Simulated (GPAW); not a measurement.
# Core-hole calculation of the S K edge in NaYS2 (R-3m)

How does the S K edge of NaYS2 (R-3m) move when the bonds are compressed or stretched?

Program: GPAW 26.7.0. Level of theory: X-ray absorption from dipole matrix elements to empty bands, plane-wave PAW LDA. Results are calculated unless marked as measured.

## (1) The structure

It takes space group R-3m (No. 166, trigonal). The conventional cell has a = 3.960 Å, b = 3.960 Å, c = 19.867 Å, α = 90.00°, β = 90.00°, γ = 120.00°. Y has 6 S at 2.74 Å nearest. Nearest to S lie 3 Y at 2.74 Å and 3 Na at 2.91 Å. Na has 6 S at 2.91 Å nearest. Farther neighbours and most contacts between anions are not listed.

As a file:

```cif
data_structure
_symmetry_space_group_name_H-M 'P 1'
_symmetry_Int_Tables_number 1
_cell_length_a 7.0060
_cell_length_b 7.0060
_cell_length_c 7.0060
_cell_angle_alpha 32.836
_cell_angle_beta 32.836
_cell_angle_gamma 32.836
_cell_volume 89.95
loop_
_atom_site_label
_atom_site_type_symbol
_atom_site_fract_x
_atom_site_fract_y
_atom_site_fract_z
_atom_site_occupancy
Y1 Y 0.50000 0.50000 0.50000 1
S2 S 0.75740 0.75740 0.75740 1
S3 S 0.24260 0.24260 0.24260 1
Na4 Na 0.00000 0.00000 0.00000 1
```

## (2) Ground state of the crystal

A plain self-consistent run shows whether there is a gap, which decides the set-up of the core-hole run.

scf.py reads:

```python
import numpy as np
from ase import Atoms
from ase.parallel import parprint, paropen
from gpaw import GPAW, PW, FermiDirac, Mixer, MixerDif, setup_paths
from gpaw.test import gen
setup_paths.insert(0, '.')
gen('S', name='nch1s', xcname='LDA', corehole=(1, 0, 0), write_xml=True)
from gpaw.mpi import world
world.barrier()

atoms = Atoms('YS2Na',
    cell=[[1.9802, 1.143269, 6.62233333],
     [-1.9802, 1.143269, 6.62233333],
     [0, -2.28653801, 6.62233333]],
    scaled_positions=[[0.5, 0.5, 0.5],
     [0.7574, 0.7574, 0.7574],
     [0.2426, 0.2426, 0.2426],
     [0, 0, 0]],
    pbc=True)
atoms.calc = calc = GPAW(legacy_gpaw=True, mode=PW(500), xc='LDA', setups={1: 'nch1s'},
    kpts={'size': (7, 7, 7), 'gamma': True}, occupations=FermiDirac(0.05),
    charge=0, mixer=Mixer(0.1, 5, 50), maxiter=150,
    convergence={'density': 0.0001}, txt='scf.txt')
energy = atoms.get_potential_energy() + calc.get_reference_energy()
ef = calc.get_fermi_level()
out = dict(energy=energy, fermi=ef, forces=atoms.get_forces().tolist())
parprint(f'all-electron energy {energy:.4f} eV, Fermi level {ef:.4f} eV')
ev = np.array([[calc.get_eigenvalues(k, s) for k in range(len(calc.get_ibz_k_points()))] for s in range(calc.get_number_of_spins())])
out['homo'], out['lumo'], out['counts'] = ev[ev < ef].max(), ev[ev > ef].min(), sorted(set((ev < ef).sum((0, 2)).tolist()))
out['filled'] = (ev[:, 0] < ef).sum(1).tolist()
import json
with paropen('out.json', 'w') as f:
    json.dump(out, f)
```

Started as:

```sh
$ OMP_NUM_THREADS=1 mpirun -n 2 gpaw python scf.py
```

Numbers of over 12 decimals in the logs are rounded to 6 here.

Log:

```text
Input parameters:
  convergence: {density: 0.0001}
  kpts: {gamma: True,
         size: (7, 7, 7)}
  maxiter: 150
  mixer: {backend: pulay,
          beta: 0.1,
          method: separate,
          nmaxold: 5,
          weight: 50}
  mode: {ecut: 500.0,
         name: pw}
  occupations: {fixmagmom: False,
                name: fermi-dirac,
                width: 0.05}
  setups: {1: nch1s}

Initialize ...

[... PAW data sets ...]

Reference energy: -118035.762854  # eV

Spin-paired calculation

[... convergence settings ...]
Symmetries present (total): 2
  [... symmetry matrices ...]

343 k-points: 7 x 7 x 7 Monkhorst-Pack grid
100 k-points in the irreducible part of the Brillouin zone
       k-points in crystal coordinates                weights
   0:     0.00000000    0.00000000    0.00000000          1/343
   1:     0.00000000    0.00000000    0.14285714          2/343
   2:     0.00000000    0.00000000    0.28571429          2/343
   3:     0.00000000    0.00000000    0.42857143          2/343
   4:     0.14285714   -0.14285714    0.00000000          2/343
   5:     0.14285714   -0.14285714    0.14285714          4/343
   6:     0.14285714   -0.14285714    0.28571429          4/343
   7:     0.14285714   -0.14285714    0.42857143          4/343
   8:     0.14285714    0.00000000   -0.42857143          4/343
   9:     0.14285714    0.00000000   -0.28571429          4/343
          ...
  99:     0.42857143    0.42857143    0.42857143          2/343

Wave functions: Plane wave expansion
  Cutoff energy: 500.000 eV
  Number of coefficients (min, max): 2270, 2298
  Pulay-stress correction: 0.000000 eV/Ang^3 (de/decut=0.000000)
  Using FFTW library
  Wavefunction extrapolation:
    Improved wavefunction reuse through dual PAW basis

Occupation numbers: Fermi-Dirac:
  width: 0.0500  # eV

Eigensolver
   Davidson(niter=2)

Densities:
  Coarse grid: 40*40*40 grid
  Fine grid: 80*80*80 grid
  Total Charge: 0.000000

Density mixing:
  Method: separate
  Backend: pulay
  Linear mixing parameter: 0.1
  old densities: 5
  Width of damping distribution: 1.1
  Damping of long wavelength oscillations: 50

[... Hamiltonian set-up ...]
Number of atoms: 4
Number of atomic orbitals: 28
Number of bands in calculation: 22
Number of valence electrons: 30
Bands to converge: occupied

... initialized

Initializing position-dependent things.

Density initialized from atomic densities
Creating initial wave functions:
  22 bands from LCAO basis set

       S

       Y

       S

       Na

Atomic positions and initial magnetic moments

Positions:
   0 Y      0.000000   -0.000000    9.933500    ( 0.0000,  0.0000,  0.0000)
   1 S      0.000000   -0.000000   15.047266    ( 0.0000,  0.0000,  0.0000)
   2 S     -0.000000   -0.000000    4.819734    ( 0.0000,  0.0000,  0.0000)
   3 Na     0.000000    0.000000    0.000000    ( 0.0000,  0.0000,  0.0000)

Unit cell:
           periodic     x           y           z      points  spacing
  1. axis:    yes    1.980200    1.143269    6.622333    40     0.0845
  2. axis:    yes   -1.980200    1.143269    6.622333    40     0.0845
  3. axis:    yes    0.000000   -2.286538    6.622333    40     0.0845

  Lengths:   7.005966   7.005966   7.005966
  Angles:   32.836241  32.836241  32.836241

Effective grid spacing dv^(1/3) = 0.1120

iter:   1   -24.418479
iter:   2   -24.127223   -1.73  -1.12
iter:   3   -23.726015   -1.57  -1.20
iter:   4   -23.717612   -2.64  -1.50
iter:   5   -23.726610c  -2.25  -1.58
iter:   6   -23.715425c  -3.05  -2.14
iter:   7   -23.712983c  -4.00  -2.44
iter:   8   -23.712195c  -4.39  -2.70
iter:   9   -23.712156c  -4.56  -3.04
iter:  10   -23.712009c  -4.97  -3.08
iter:  11   -23.712010c  -6.07  -3.75
iter:  12   -23.712009c  -6.86  -3.84
iter:  13   -23.712008c  -7.22  -4.07c
iter:  14   -23.712008c  -8.16c -4.29c

Converged after 14 iterations.

Dipole moment: (0.000000, -0.000000, 0.000000) |e|*Ang

Energy contributions relative to reference atoms: (reference = -118035.762854)

Kinetic:        +17.027886
Potential:      -18.724133
External:        +0.000000
XC:             -21.860410
Entropy (-ST):   -0.000000
Local:           -0.155351
SIC:             +0.000000
--------------------------
Free energy:    -23.712008
Extrapolated:   -23.712008

Showing only first 2 kpts
 Kpt  Band  Eigenvalues  Occupancy
  0    13      3.46782    2.00000
  0    14      3.46782    2.00000
  0    15      6.82455    0.00000
  0    16      6.82455    0.00000

  1    13      3.23066    2.00000
  1    14      3.35129    2.00000
  1    15      6.67439    0.00000
  1    16      7.22878    0.00000

Fermi level: 4.47664

Gap: 2.158 eV
Transition (v -> c):
  (s=0, k=0, n=14, [0.00, 0.00, 0.00]) -> (s=0, k=95, n=15, [0.43, 0.43, -0.14])
Direct/indirect transitions are different
Direct gap: 2.968 eV
Transition at: (s=0, k=95, n=14, [0.43, 0.43, -0.14])

Forces in eV/Ang:
  0 Y     0.00000   -0.00000    0.00000
  1 S     0.00000   -0.00000    0.20339
  2 S     0.00000    0.00000   -0.20339
  3 Na    0.00000   -0.00000    0.00000
Scalar-relativistic atomic LDA calculation for S (Sulfur, Z=16)
Core hole in 1s state (1s occupation: 2.0)
450 radial gridpoints.
|------------------------------------------------|
|------------------------------------------------|
[... the atom generator's iteration count ...]

Energy contributions:
-------------------------
Kinetic:     +398.923399
XC:           -24.210329
Potential:   -772.509196
-------------------------
Total:       -397.796126

state      eigenvalue         ekin         rmax
-----------------------------------------------
1s^2.0 :   -88.078630   121.519046        0.063
2s^2.0 :    -7.745453    18.438857        0.389
2p^6.0 :    -5.751715    17.606302        0.325
3s^2.0 :    -0.634959     2.788351        1.406
3p^4.0 :    -0.261139     1.948270        1.598
-----------------------------------------------
(units: Bohr and Hartree)

Generating PAW setup
Kinetic energy of the core from tauc = 386.637961
Cutoffs:
rc(s)=1.840
rc(p)=1.850
rc(d)=1.700
rc(vbar)=1.720
rc(comp)=1.430
rc(nct)=1.850

Kinetic energy of the core states: 385.553617
Charge: 0.0
Core electrons: 10.0
Valence electrons: 6.0
Pseudo-core charge: 0.059824
Shape function alpha=4.890
Pseudo-electron charge 6.430847
state    eigenvalue         norm
--------------------------------
3s(2) :    -0.634959     1.191395
*s    :     0.365041
3p(4) :    -0.261139     0.997058
*p    :     0.738861
*d    :     0.000000
--------------------------------

Diagonalizing with gridspacing h=0.050

state   all-electron     PAW
-------------------------------
3s:      -0.634959    -0.635587
3p:      -0.261139    -0.261554
*d:                    0.043150
*f:                    0.074695
-------------------------------
all-electron energy -118059.4749 eV, Fermi level 4.4766 eV
```

It took 2.4 min on 2 MPI ranks of Arm Neoverse V1, shared host; peak memory 0.34 GiB.

The mesh shows a gap of 2.16 eV, so the hole is first treated in a charged cell, without the excited electron.

## (3) Reference energy of the supercell

The photon energy needs a difference of total energies, so the cell and mesh of the coming hole run are first run without a hole.

Changes to scf.py since step 2:

```diff
@@ -10,13 +10,21 @@
 
-atoms = Atoms('YS2Na',
-    cell=[[1.9802, 1.143269, 6.62233333],
-     [-1.9802, 1.143269, 6.62233333],
-     [0, -2.28653801, 6.62233333]],
-    scaled_positions=[[0.5, 0.5, 0.5],
-     [0.7574, 0.7574, 0.7574],
-     [0.2426, 0.2426, 0.2426],
-     [0, 0, 0]],
+atoms = Atoms('Y3S6Na3',
+    cell=[[0, 6.85961402, 0],
+     [5.9406, 3.42980701, 0],
+     [-1.9802, -1.143269, -6.62233333]],
+    scaled_positions=[[0, 0.5, 0.5],
+     [0.33333333, 0.83333333, 0.5],
+     [0.66666667, 0.16666667, 0.5],
+     [0, 0.2426, 0.7278],
+     [0.33333333, 0.57593333, 0.7278],
+     [0.66666667, 0.90926667, 0.7278],
+     [0, 0.7574, 0.2722],
+     [0.33333333, 0.09073333, 0.2722],
+     [0.66666667, 0.42406667, 0.2722],
+     [0, 0, 0],
+     [0.33333333, 0.33333333, 0],
+     [0.66666667, 0.66666667, 0]],
     pbc=True)
-atoms.calc = calc = GPAW(legacy_gpaw=True, mode=PW(500), xc='LDA', setups={1: 'nch1s'},
-    kpts={'size': (7, 7, 7), 'gamma': True}, occupations=FermiDirac(0.05),
+atoms.calc = calc = GPAW(legacy_gpaw=True, mode=PW(500), xc='LDA', setups={3: 'nch1s'},
+    kpts={'size': (2, 2, 2), 'gamma': True}, occupations=FermiDirac(0.02),
     charge=0, mixer=Mixer(0.1, 5, 50), maxiter=150,
```

Log:

```text
Input parameters:
  convergence: {density: 0.0001}
  kpts: {gamma: True,
         size: (2, 2, 2)}
  maxiter: 150
  mixer: {backend: pulay,
          beta: 0.1,
          method: separate,
          nmaxold: 5,
          weight: 50}
  mode: {ecut: 500.0,
         name: pw}
  occupations: {fixmagmom: False,
                name: fermi-dirac,
                width: 0.02}
  setups: {3: nch1s}

Initialize ...

[...]
3s(2) :    -0.634959     1.191395
*s    :     0.365041
3p(4) :    -0.261139     0.997058
*p    :     0.738861
*d    :     0.000000
--------------------------------

Diagonalizing with gridspacing h=0.050

state   all-electron     PAW
-------------------------------
3s:      -0.634959    -0.635587
3p:      -0.261139    -0.261554
*d:                    0.043150
*f:                    0.074695
-------------------------------
all-electron energy -354178.3733 eV, Fermi level 4.1521 eV
[key lines of the parts left out:]
Converged after 15 iterations.
Dipole moment: (0.000000, 0.000000, 0.000000) |e|*Ang
Free energy:    -71.084771
Fermi level: 4.15209
```

Elapsed: 51 s, on 2 MPI ranks; peak memory 0.35 GiB; 1.7 min of CPU time.

Reference energy: -354178.373 eV with the cores included.

(Continued in part 2 of 3.)

[Banner, clock and machine lines of the logs are left out without a mark of their own.]

[Logs are printed without paths, hosts, clocks, repeated set-up lines and the standing remarks that a program may print on its own settings, such as how far it seeks lower states.]

[Hosts, paths, dates, database ids (printed as entryN), source tags and the programs' standing remarks are cut or masked in the printed files.]

[Lists of maxima count a maximum above −3 eV only where it reaches 4 % of the highest in the window and stands out from its surroundings by 2 % of it (1.5 % where it reaches 55 %); shoulders and weaker maxima are passed over, and of the rest the first, up to two pre-edge ones and the few strongest are named.]
